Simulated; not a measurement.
## Collinear magnetic orders of MnBi2Te4: cost of one run

PBEsol; plane-wave spin-polarised DFT, collinear, default PAW files, self-consistent single point. The cell holds 14 atoms.

This order needs a doubled cell of 14 atoms.

input.yaml

```yaml
crystal:
  lattice:
    - [2.16685, 1.2510314308, 13.6367666667]
    - [-2.16685, 1.2510314308, 13.6367666667]
    - [0.0, -5.0041257232, 27.2735333334]
  atoms:
    - { symbol: Mn, position: [0.0, 0.0, 0.0], spin: 4.5 }
    - { symbol: Mn, position: [0.0, 0.0, 0.5], spin: -4.5 }
    - { symbol: Bi, position: [0.4249, 0.4249, 0.21245] }
[... 5 atom lines left out ...]
    - { symbol: Te, position: [0.8667, 0.8667, 0.43335] }
    - { symbol: Te, position: [0.8667, 0.8667, 0.93335] }
    - { symbol: Te, position: [0.2944, 0.2944, 0.1472] }
    - { symbol: Te, position: [0.2944, 0.2944, 0.6472] }
    - { symbol: Te, position: [0.7056, 0.7056, 0.3528] }
    - { symbol: Te, position: [0.7056, 0.7056, 0.8528] }
magnetization:
  spin_polarized: true
kpoints:
  mp_grid: { grid: [8, 8, 4] }
hamiltonian:
  xc: pbesol
scf:
  occupations: { method: fermi_dirac, width: 0.1 }
checkpoint:
  write: ground.run
  compress: false
  write_wavefunctions: false
  write_every: 100000
```

Run with:

```console
dft run input.yaml --threads 8 --pin off --max-ram 15360MiB --backend cpu --events-out ev --progress --plain --runs-dir out
```

The cutoff in use is 420 eV. For reference, a run of the same kind (7 atoms, 65 k-points, 69 bands, 4,341 plane waves and two spins; 15 SCF cycles) took 24 s and 1.9 GiB on the same hardware.

Q: Estimate wall time and peak memory on 8 threads of Arm Neoverse V2, shared host.

A cutoff of 420 eV is a sphere of radius 10.5 Å⁻¹, so a cell of 444 Å³ holds about V·G³/6π² = 8,669 plane waves. Symmetry cuts the 8×8×4 mesh from 256 to 78 points. The run has 78 k-points, 137 bands, 8,683 plane waves and two spins. Taking the work of a cycle as k-points × spins × bands × plane waves, that is 4.8 times the reference, or 1.9 min at the reference's 15 cycles. The run needed as many. One copy of the wavefunctions takes 2.8 GiB at 16 bytes a coefficient, against 0.58 GiB in the reference; grids, projectors and work arrays come on top. Measured: about 82 s, with a peak of 6.1 GiB. The run was quicker than this simple count says.

[Logs and program files are shortened in this print: banners, set-up blocks, solver, clock and traceback lines can be left out without a mark of their own.]

[Logs are printed without paths, hosts, clocks, repeated set-up lines and the standing remarks that a program may print on its own settings, such as how far it seeks lower states.]

[Hosts, paths, dates, database ids (printed as entryN), source tags and the programs' standing remarks are cut or masked in the printed files.]

[Where a cell is said to come from a database of computed structures, the database is the Materials Project.]
